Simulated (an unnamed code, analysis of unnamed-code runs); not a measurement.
## Li2O (Fm-3m): In_Li, q = +1

Wanted: the geometry of In_Li at charge +1 in Li2O (Fm-3m), and the states that it brings. We take a cell of 96 host atoms with 1 Li taken out and 1 In put in.

Main program and level: unnamed code; plane-wave PAW DFT, LDA; relaxation and single points of a defect supercell at fixed charge in a uniform background.

## 1. Starting point

The cell holds 96 atoms: 63 Li, 1 In and 32 O. Cell: a = 8.988 Å, b = 8.988 Å, c = 8.988 Å, α = 90.0°, β = 90.0°, γ = 90.0°. It derives from Li2O (space group Fm-3m). Nearest the centre at fractional (0.375, 0.375, 0.375): In4 at 0.00 Å, O24 at 1.95 Å, O58 at 1.95 Å, O35 at 1.95 Å, O93 at 1.95 Å, Li20 at 2.25 Å, Li31 at 2.25 Å, Li54 at 2.25 Å. The cell carries charge +1.

Screening for the image-charge correction: ε∞ = 2.93, ε0 = 6.74, computed on the host (DFPT, PBEsol, on the LDA cell), and a cell off the functional's own equilibrium shifts the ionic part.

The cell's shortest repeat is 9.0 Å.

Spin is on, and the cell's moment is fixed at 1 μB.

## 2. Relaxing the atoms, LDA

Random displacements of about 0.05 Å break the site symmetry at the start, so that the relaxation can reach a distorted minimum if there is one. Forces are taken at the zone centre alone. The cell holds 1 electron fewer than the neutral one, with a uniform background that keeps it neutral on the whole. The electron count is odd, so at least one spin is unpaired; this run locks the moment at 1 μB.

Contents of qp1_M1.relax_smeared/input.yaml:

```yaml
crystal:
  lattice:
    - [4.49390788, 0.0, 0.0]
    - [0.0, 4.49390788, 0.0]
    - [0.0, 0.0, 4.49390788]
  atoms:
    - { symbol: Li, position: [0.25, 0.25, 0.75] }
    - { symbol: Li, position: [0.25, 0.75, 0.25] }
    - { symbol: Li, position: [0.75, 0.25, 0.25] }
    - { symbol: Li, position: [0.75, 0.75, 0.75] }
    - { symbol: Li, position: [0.25, 0.25, 0.25] }
    - { symbol: Li, position: [0.25, 0.75, 0.75] }
    - { symbol: Li, position: [0.75, 0.25, 0.75] }
    - { symbol: Li, position: [0.75, 0.75, 0.25] }
    - { symbol: O, position: [0.0, 0.0, 0.0] }
    - { symbol: O, position: [0.0, 0.5, 0.5] }
    - { symbol: O, position: [0.5, 0.0, 0.5] }
    - { symbol: O, position: [0.5, 0.5, 0.0] }
  supercell: [2, 2, 2]
  defects: [{ substitution: { at: 3, symbol: In } }]
total_charge: 1
basis:
  ecutwfc: 420
  xc_grid: 2
hamiltonian:
  xc: lda
kpoints:
  mp_grid: { grid: [1, 1, 1] }
magnetization:
  spin_polarized: true
  initial_magnetization: 1
  spin_locking: { lock_magnetization: hard }
scf:
  occupations: { method: fermi_dirac, width: 0.01 }
  max_iter: 100
output:
  forces: true
  charged_corrections: { epsilon: 2.93, static_epsilon: 6.74 }
relax:
  f_tol: 0.01
  max_steps: 80
  random_displacement: { amplitude: 0.05, seed: 1012 }
checkpoint:
  write: "../qp1_M1.relax_smeared.run"
  compress: false
  write_wavefunctions: true
  write_every: 100000
```

The run is started by

```
$ dft run input.yaml --threads 4 --pin off --max-ram 14131MiB --backend cpu --events-out ev --progress --plain --runs-dir out
```

Numbers of over 12 decimals in the logs are rounded to 6 here.

What it wrote:

```text
[... repeated set-up lines and file paths are left out, and long positions are rounded to six places ...]
Engine: dft, aarch64-unknown-linux-gnu
Pseudopotentials: kind: paw
Pseudopotential: Li, paw, valence charge 3, recommended cutoff 420 eV (normal), Li.paw
Pseudopotential: In, paw, valence charge 13, recommended cutoff 420 eV (normal), In.paw
Pseudopotential: O, paw, valence charge 6, recommended cutoff 420 eV (normal), O.paw
Functional definition: SPW92
  exchange = slater_x
  correlation = pw_c
Crystal: 96 atoms, lattice volume = 726.043 Å³
Basis set: ecut = 420 eV, 14147 PW (Γ), exchange–correlation on 128×128×128 points (8 copies of the dense FFT grid, shifted against one another)
Bands: 293, of which v1, the nominal top of the filled ones, is band 197 counted from 1 (196 counted from 0)
Symmetry: 1 space group operations
k-points: 1
Non-local potential: Li, projectors of the file, l = 0: 3, l = 1: 2, l = 2: 1
Non-local potential: In, projectors of the file, l = 0: 2, l = 1: 2, l = 2: 2, l = 3: 2
Non-local potential: O, projectors of the file, l = 0: 2, l = 1: 2, l = 2: 1
PAW form: soft (Blöchl's): semilocal exchange-correlation on the pseudo side does not see the compensation charge
PAW frozen core: In, regenerated for the run's functional, and the local potential with it (the file was generated under x = pbe(κ = 0.804, μ = 0.219515), c = pbe(β = 0.066725))
PAW frozen core: O, regenerated for the run's functional, and the local potential with it (the file was generated under x = pbe(κ = 0.804, μ = 0.219515), c = pbe(β = 0.066725))
PAW one-centre angular grid: Li, 110 points (default); XC on 64 Gauss nodes
PAW one-centre angular grid: In, 590 points (default); XC on 64 Gauss nodes
PAW one-centre angular grid: O, 110 points (default); XC on 64 Gauss nodes
Initial density: superposition of atomic densities (chi_scale 0.1, normalization cell, long waves kept (reshape's long-wave potential 0.22 eV rms))
Starting moments: Σ|m| = 1 μB on 96 of 96 sites
Initial wavefunctions: pseudopotential atomic-orbital guess
Functional: x = slater, c = lda
SCF iter   1: F=—  HF=-36035.537308 eV  |F-HF|=—  |Δ(HF+E_count)|=         —  Δρ=2.57e-2 (↑2.31e-2 ↓2.57e-2)  dr2=1.34e1  dr2_m=1.11e-1  M=1.000 μB ∫|m|=1.021 μB  β_m=0.30  ethr=3.10e-3  ⟨swp⟩=6.0  Hψ=2614  notcnv=0  defer=90
preconditioner: auto → Resta (q_TF=auto, 2.463 Å⁻¹)  ε∞=3.0  [insulator: Δε(μ)=0.737 eV  Ē_g=16.005 eV  σ=0.010 eV  W_gap=1.00  n_scr=178 (ndim 8)  ℏωp=22.5 eV  f_vac=0.000  D(μ)=0.00/eV (n_scr^D=0)  ε∞_Penn≈3.0]
spin=Collinear: Resta preconditioning applied to the charge; magnetization (m = ρ↑ − ρ↓) channel mixes plain (no charge-response kernel on spin).
SCF iter   2: F=—  HF=-36034.806055 eV  |F-HF|=—  |Δ(HF+E_count)|=   7.31e-1  Δρ=1.90e-2 (↑1.73e-2 ↓1.90e-2)  dr2=7.28e0  dr2_m=5.94e-2  M=1.000 μB ∫|m|=1.024 μB  β_m=0.65  ethr=3.10e-3  ⟨swp⟩=1.5  Hψ=675  notcnv=0  defer=99
SCF iter   3: F=—  HF=-36034.163041 eV  |F-HF|=—  |Δ(HF+E_count)|=   6.43e-1  Δρ=4.48e-3 (↑4.38e-3 ↓4.48e-3)  dr2=5.81e-1  dr2_m=4.99e-4  M=1.000 μB ∫|m|=1.044 μB  β_m=0.60  ethr=1.85e-3  ⟨swp⟩=2.0  Hψ=622  notcnv=0  defer=138
SCF iter   4: F=—  HF=-36034.056391 eV  |F-HF|=—  |Δ(HF+E_count)|=   1.07e-1  Δρ=1.13e-3 (↑1.13e-3 ↓1.11e-3)  dr2=2.97e-2  dr2_m=8.31e-5  M=1.000 μB ∫|m|=1.048 μB  β_m=0.69  ethr=1.48e-4  ⟨swp⟩=2.0  Hψ=756  notcnv=0  defer=180
SCF iter   5: F=—  HF=-36034.066276 eV  |F-HF|=—  |Δ(HF+E_count)|=   9.88e-3  Δρ=4.07e-4 (↑3.93e-4 ↓4.07e-4)  dr2=3.33e-3  dr2_m=1.29e-5  M=1.000 μB ∫|m|=1.048 μB  β_m=0.76  ethr=7.55e-6  ⟨swp⟩=2.0  Hψ=682  notcnv=0  defer=180
SCF iter   6: F=—  HF=-36034.067841 eV  |F-HF|=—  |Δ(HF+E_count)|=   1.57e-3  Δρ=2.67e-4 (↑2.67e-4 ↓2.62e-4)  dr2=1.57e-3  dr2_m=2.64e-6  M=1.000 μB ∫|m|=1.048 μB  β_m=0.63  ethr=8.49e-7  ⟨swp⟩=2.0  Hψ=682  notcnv=0  defer=180
SCF iter   7: F=—  HF=-36034.068630 eV  |F-HF|=—  |Δ(HF+E_count)|=   7.89e-4  Δρ=4.11e-5 (↑4.11e-5 ↓3.97e-5)  dr2=2.66e-5  dr2_m=3.51e-7  M=1.000 μB ∫|m|=1.048 μB  β_m=0.78  ethr=3.98e-7  ⟨swp⟩=2.0  Hψ=670  notcnv=0  defer=180
SCF iter   8: F=—  HF=-36034.068652 eV  |F-HF|=—  |Δ(HF+E_count)|=   2.15e-5  Δρ=1.94e-5 (↑1.94e-5 ↓1.87e-5)  dr2=7.99e-6  dr2_m=7.63e-9  M=1.000 μB ∫|m|=1.048 μB  β_m=0.64  ethr=6.77e-9  ⟨swp⟩=2.0  Hψ=673  notcnv=0  defer=180
SCF iter   9: F=-36034.068650 eV  HF=-36034.068650 eV  |F-HF|=4.86e-8  |Δ(HF+E_count)|=   1.54e-6  Δρ=3.47e-6 (↑3.38e-6 ↓3.47e-6)  dr2=2.34e-7  dr2_m=9.05e-10  M=1.000 μB ∫|m|=1.048 μB  ethr=6.36e-10  ⟨swp⟩=3.5  Hψ=1255  notcnv=0
SCF 1 converged in 9 iterations: F = -36034.068650 eV  dr2 = 2.34e-7
  greatest PAW one-centre occupation: 1.001 electrons in one spin orbital (limit 2), on the Li atom at site 5 (counted from 0), in its partial waves of l = 0
relax step   1: F+E_penalty+E_count = -36034.06865034 eV  Δ(F+E_penalty+E_count) = +0.000e0 eV  max|allowed force component| = 2.811e0 eV/Å  Δτ_max = 0.0000 Å  (9 SCF iters, dr2 threshold 2.50e-6 eV, accepted)
[... the SCF cycles and remarks between the steps are left out from here to the last step ...]
relax step   2: F+E_penalty+E_count = -36036.17130493 eV  Δ(F+E_penalty+E_count) = -2.103e0 eV  max|allowed force component| = 1.722e0 eV/Å  Δτ_max = 0.0846 Å  (7 SCF iters, dr2 threshold 1.00e-4 eV, accepted)
relax step   3: F+E_penalty+E_count = -36037.28304672 eV  Δ(F+E_penalty+E_count) = -1.112e0 eV  max|allowed force component| = 1.915e-1 eV/Å  Δτ_max = 0.1368 Å  (7 SCF iters, dr2 threshold 1.00e-4 eV, accepted)
relax step   4: F+E_penalty+E_count = -36037.31196379 eV  Δ(F+E_penalty+E_count) = -2.892e-2 eV  max|allowed force component| = 1.939e-2 eV/Å  Δτ_max = 0.0340 Å  (6 SCF iters, dr2 threshold 2.29e-6 eV, accepted)
SCF iter   1: F=—  HF=-36037.311428 eV  |F-HF|=—  |Δ(HF+E_count)|=         —  Δρ=1.69e-4 (↑1.58e-4 ↓1.69e-4)  dr2=5.29e-4  dr2_m=3.19e-5  M=1.000 μB ∫|m|=1.060 μB  β_m=0.30  ethr=1.37e-6  ⟨swp⟩=5.0  Hψ=1606  notcnv=0  defer=157
SCF iter   2: F=—  HF=-36037.311375 eV  |F-HF|=—  |Δ(HF+E_count)|=   5.30e-5  Δρ=1.20e-4 (↑1.03e-4 ↓1.20e-4)  dr2=2.29e-4  dr2_m=1.55e-5  M=1.000 μB ∫|m|=1.060 μB  β_m=0.58  ethr=1.35e-7  ⟨swp⟩=2.0  Hψ=684  notcnv=0  defer=159
SCF iter   3: F=—  HF=-36037.311331 eV  |F-HF|=—  |Δ(HF+E_count)|=   4.37e-5  Δρ=3.32e-5 (↑3.32e-5 ↓2.77e-5)  dr2=2.34e-5  dr2_m=5.29e-7  M=1.000 μB ∫|m|=1.060 μB  β_m=0.55  ethr=5.82e-8  ⟨swp⟩=2.0  Hψ=777  notcnv=0  defer=159
SCF iter   4: F=—  HF=-36037.312382 eV  |F-HF|=—  |Δ(HF+E_count)|=   1.05e-3  Δρ=9.92e-6 (↑7.15e-6 ↓9.92e-6)  dr2=1.88e-6  dr2_m=3.71e-8  M=1.000 μB ∫|m|=1.060 μB  β_m=0.61  ethr=5.95e-9  ⟨swp⟩=2.0  Hψ=671  notcnv=0  defer=159
SCF iter   5: F=—  HF=-36037.312382 eV  |F-HF|=—  |Δ(HF+E_count)|=   2.72e-7  Δρ=3.37e-6 (↑3.37e-6 ↓3.08e-6)  dr2=2.37e-7  dr2_m=3.56e-9  M=1.000 μB ∫|m|=1.060 μB  β_m=0.63  ethr=4.78e-10  ⟨swp⟩=2.0  Hψ=656  notcnv=0  defer=159
iter 6 did not close the SCF: its close was put off for a magnetic moment that had not settled (scf_convergence_deferred on its scf_iter line)
SCF iter   6: F=-36037.312382 eV  HF=-36037.312382 eV  |F-HF|=2.41e-8  |Δ(HF+E_count)|=   2.39e-8  Δρ=1.68e-6 (↑1.37e-6 ↓1.68e-6)  dr2=4.88e-8  dr2_m=1.08e-9  M=1.000 μB ∫|m|=1.060 μB  β_m=0.64  ethr=2.54e-11  ⟨swp⟩=3.0  Hψ=1254  notcnv=0
SCF iter   7: F=-36037.312382 eV  HF=-36037.312382 eV  |F-HF|=1.96e-10  |Δ(HF+E_count)|=   3.43e-9  Δρ=3.14e-7 (↑2.69e-7 ↓3.14e-7)  dr2=1.74e-9  dr2_m=6.91e-11  M=1.000 μB ∫|m|=1.060 μB  ethr=1.24e-11  ⟨swp⟩=1.0  Hψ=1265  notcnv=0
SCF 5 converged in 7 iterations: F = -36037.312382 eV  dr2 = 1.74e-9
relax step   5: F+E_penalty+E_count = -36037.31238156 eV  Δ(F+E_penalty+E_count) = -4.178e-4 eV  max|allowed force component| = 7.822e-4 eV/Å  Δτ_max = 0.0078 Å  (7 SCF iters, accepted)
NSCF: frozen V_eff on 1 k-points
the band table was solved once a step of the walk had ended and its energy, with any forces and stress, was formed, with the checks that follow a solve (2522 applications of the Hamiltonian). They found nothing against the state; [...]
SCF converged after 7 iterations
Stability checked in part: among states of this total moment the steps that led to this state did not find it unstable. No probe was made; neither looks for a lower state of another moment (fixed_total_moment; see scf.lower_state_search)
Magnetization: 1.0000 μB (197.0000 up, 196.0000 down)
Absolute magnetization: 1.0382 μB (∫|ρ↑−ρ↓|, with the PAW one-centre terms)
Spin contamination: 0.0007 ħ² per cell (⟨S²⟩ above its minimum at these occupations)
Per-site moments (μB) at R_I (Å): [(0.000608503, 0.787803), (0.000608418, 0.787773), (0.000610092, 0.787597), [... 93 left out ...]
Free energy (F): -36037.312382 eV
Harris-Foulkes:  -36037.312382 eV  (|F-HF|=1.96e-10)
Internal energy: -36037.312382 eV  (E = F + TS)
E sigma→0 (E₀):  -36037.312382 eV
Fermi energy:    6.653706 (↑ 7.324134, ↓ 5.181561) eV
--- Per-component energies (eV) ---
  E_band       = -5197.502947
  E_kinetic    = 7367.306703
  E_local      = -18483.923255  (includes V_loc(G=0)·N_el)
  E_nonlocal   = -90.011756
  E_hartree    = 6142.068947
  E_xc         = -3280.862757
  E_vxc        = -4059.661107  (∫ρ·V_xc dr)
  E_paw        = -9902.662349  (= ΣΔE_a)
  E_vpaw       = -2215.432480  (= ΣTr[D̂ρ^β])
  E_aug_tail   = 0.081172  (compensation charges beyond the density's cutoff)
  E_ewald      = -17792.695111
  E_core_change = 3.386024  (= ΣΔE_core)
  E_smearing   = -0.000000  (= −TS)
  E_closure    = -0.000000  (closes the sum)
  E_deformation_potential = 19.158944  (in the stress; not in F)
  Σ components = -36037.312382   (vs F -36037.312382, Δ=0.00e0)
--- Forces (eV/Å), atoms counted from 1 ---
  atom   1  Li     0.00008632     0.00002104     0.00000666
  atom   2  Li     0.00029248     0.00002677     0.00014524
  [... 1 atom left out ...]
  atom   4  In    -0.00043594     0.00060582     0.00054945
  [... 1 atom left out ...]
  atom   6  Li     0.00012952    -0.00046863    -0.00020938
  atom   7  Li     0.00002591     0.00019423    -0.00029242
  [... 12 atoms left out ...]
  atom  20  Li    -0.00023349    -0.00045318     0.00055061
  [... 3 atoms left out ...]
  atom  24  O      0.00009855    -0.00045605     0.00023408
  [... 6 atoms left out ...]
  atom  31  Li     0.00021702     0.00065677    -0.00002429
  [... 3 atoms left out ...]
  atom  35  O      0.00008187     0.00004756    -0.00016400
  [... 18 atoms left out ...]
  atom  54  Li    -0.00027790     0.00055941     0.00052035
  [... 3 atoms left out ...]
  atom  58  O     -0.00022245    -0.00064715    -0.00060330
  [... 34 atoms left out ...]
  atom  93  O     -0.00000432    -0.00053609    -0.00017894
  [... 3 atoms left out ...]
  max |Σ_I F_I| component: 4.30e-6 eV/Å
--- Charged-cell corrections in eV (Makov–Payne, q = +1.000 e, ε = 6.740) ---
  F (periodic)     = -36037.312382  (uncorrected; the corrections below are reported, never added to it)
  E_corr1          = +0.337219  (monopole, q²α_M/2εL)
  F Makov-Payne    = -36036.975162  (F + E_corr1; no measured alignment; for a localised charge, not one spread in a band: unchecked)
  no potential alignment in this run, which stands beside a crystal: run the host's input off dft write-host-input, and read the two finished runs by dft place-levels (neither reads a slab, a wire or a sheet, whose cell leaves a vacuum)
--- Band table (eV) ---
  k-point 0 ↑: bands = ["-38.5260", "-38.5077", "-38.5077", "-38.4799", [... 285 left out ...] "17.3457", "17.3569", "17.5097", "17.5101"]
  k-point 0 ↓: bands = ["-38.5200", "-38.5016", "-38.5016", "-38.4733", [... 285 left out ...] "17.3625", "17.3626", "17.5156", "17.5160"]
--- Relaxed structure (5 steps of the walk, 5 accepted, 0 SCFs on fresh bases) ---
  F+E_penalty+E_count = -36037.31238156 eV   max|allowed force component| = 7.822e-4 eV/Å
  atoms:
    - { symbol: Li, position: [0.120526, 0.120907, 0.375930] }
    - { symbol: Li, position: [0.120536, 0.376054, 0.120768] }
    [... 1 atom left out ...]
    - { symbol: In, position: [0.374837, 0.375103, 0.374973] }
    [... 1 atom left out ...]
    - { symbol: Li, position: [0.103403, 0.375194, 0.375037] }
    - { symbol: Li, position: [0.374804, 0.103705, 0.375029] }
    [... 12 atoms left out ...]
    - { symbol: Li, position: [0.374827, 0.375259, 0.646399] }
    [... 3 atoms left out ...]
    - { symbol: O, position: [0.238288, 0.238725, 0.511513] }
    [... 6 atoms left out ...]
    - { symbol: Li, position: [0.374749, 0.646521, 0.375060] }
    [... 3 atoms left out ...]
    - { symbol: O, position: [0.238266, 0.511649, 0.238606] }
    [... 18 atoms left out ...]
    - { symbol: Li, position: [0.646231, 0.374995, 0.374894] }
    [... 3 atoms left out ...]
    - { symbol: O, position: [0.511370, 0.238602, 0.238496] }
    [... 34 atoms left out ...]
    - { symbol: O, position: [0.511185, 0.511659, 0.511557] }
    [... 3 atoms left out ...]
```

Run time: 46 s. Hardware: 4 threads of Arm Neoverse V2, shared host; peak memory 1.5 GiB.

Step by step:

| step | energy less that of the first step (eV) | largest force component (eV/Å) |
| --- | --- | --- |
| 1 | 0.0000 | 2.8106 |
| 2 | -2.1027 | 1.7222 |
| 3 | -3.2144 | 0.1915 |
| 4 | -3.2433 | 0.0194 |
| 5 | -3.2437 | 0.0008 |

The atoms that moved most (Å, from the sites as typed, ahead of the random displacement, the mean shift of all atoms taken out):

| atom | dx | dy | dz | length |
| --- | --- | --- | --- | --- |
| Li54 | 0.193 | -0.001 | -0.001 | 0.193 |
| Li8 | 0.001 | -0.001 | -0.193 | 0.193 |
| Li7 | 0.000 | -0.193 | 0.000 | 0.193 |
| Li6 | -0.192 | 0.000 | 0.000 | 0.192 |
| Li31 | 0.000 | 0.192 | 0.000 | 0.192 |
| Li20 | 0.000 | 0.001 | 0.192 | 0.192 |
| O58 | 0.104 | -0.104 | -0.104 | 0.180 |
| O35 | -0.104 | 0.103 | -0.103 | 0.179 |

The largest force component ends at 0.0008 eV/Å, within the tolerance of 0.01 eV/Å. The energy fell by 3.24 eV, counted from the randomly displaced start.

Neighbours of In4 at the end:

| atom | distance (Å) |
| --- | --- |
| O24 | 2.125 |
| O35 | 2.125 |
| O93 | 2.125 |
| O58 | 2.125 |
| Li8 | 2.439 |
| Li54 | 2.439 |
| Li7 | 2.439 |
| Li31 | 2.439 |
| Li20 | 2.440 |
| Li6 | 2.440 |

(Part 1 of 2 ends here.)

[Logs are printed without paths, hosts, clocks, repeated set-up lines and the standing remarks that a program may print on its own settings, such as how far it seeks lower states.]

[Hosts, paths, dates, database ids (printed as entryN), source tags and the programs' standing remarks are cut or masked in the printed files.]

[A defect's name tells the site on which it was built; relaxed atoms can leave that site.]

[For some hosts the program warned that the k-mesh of the response run may be too coarse for force constants and the static dielectric constant; such warnings are not shown here.]
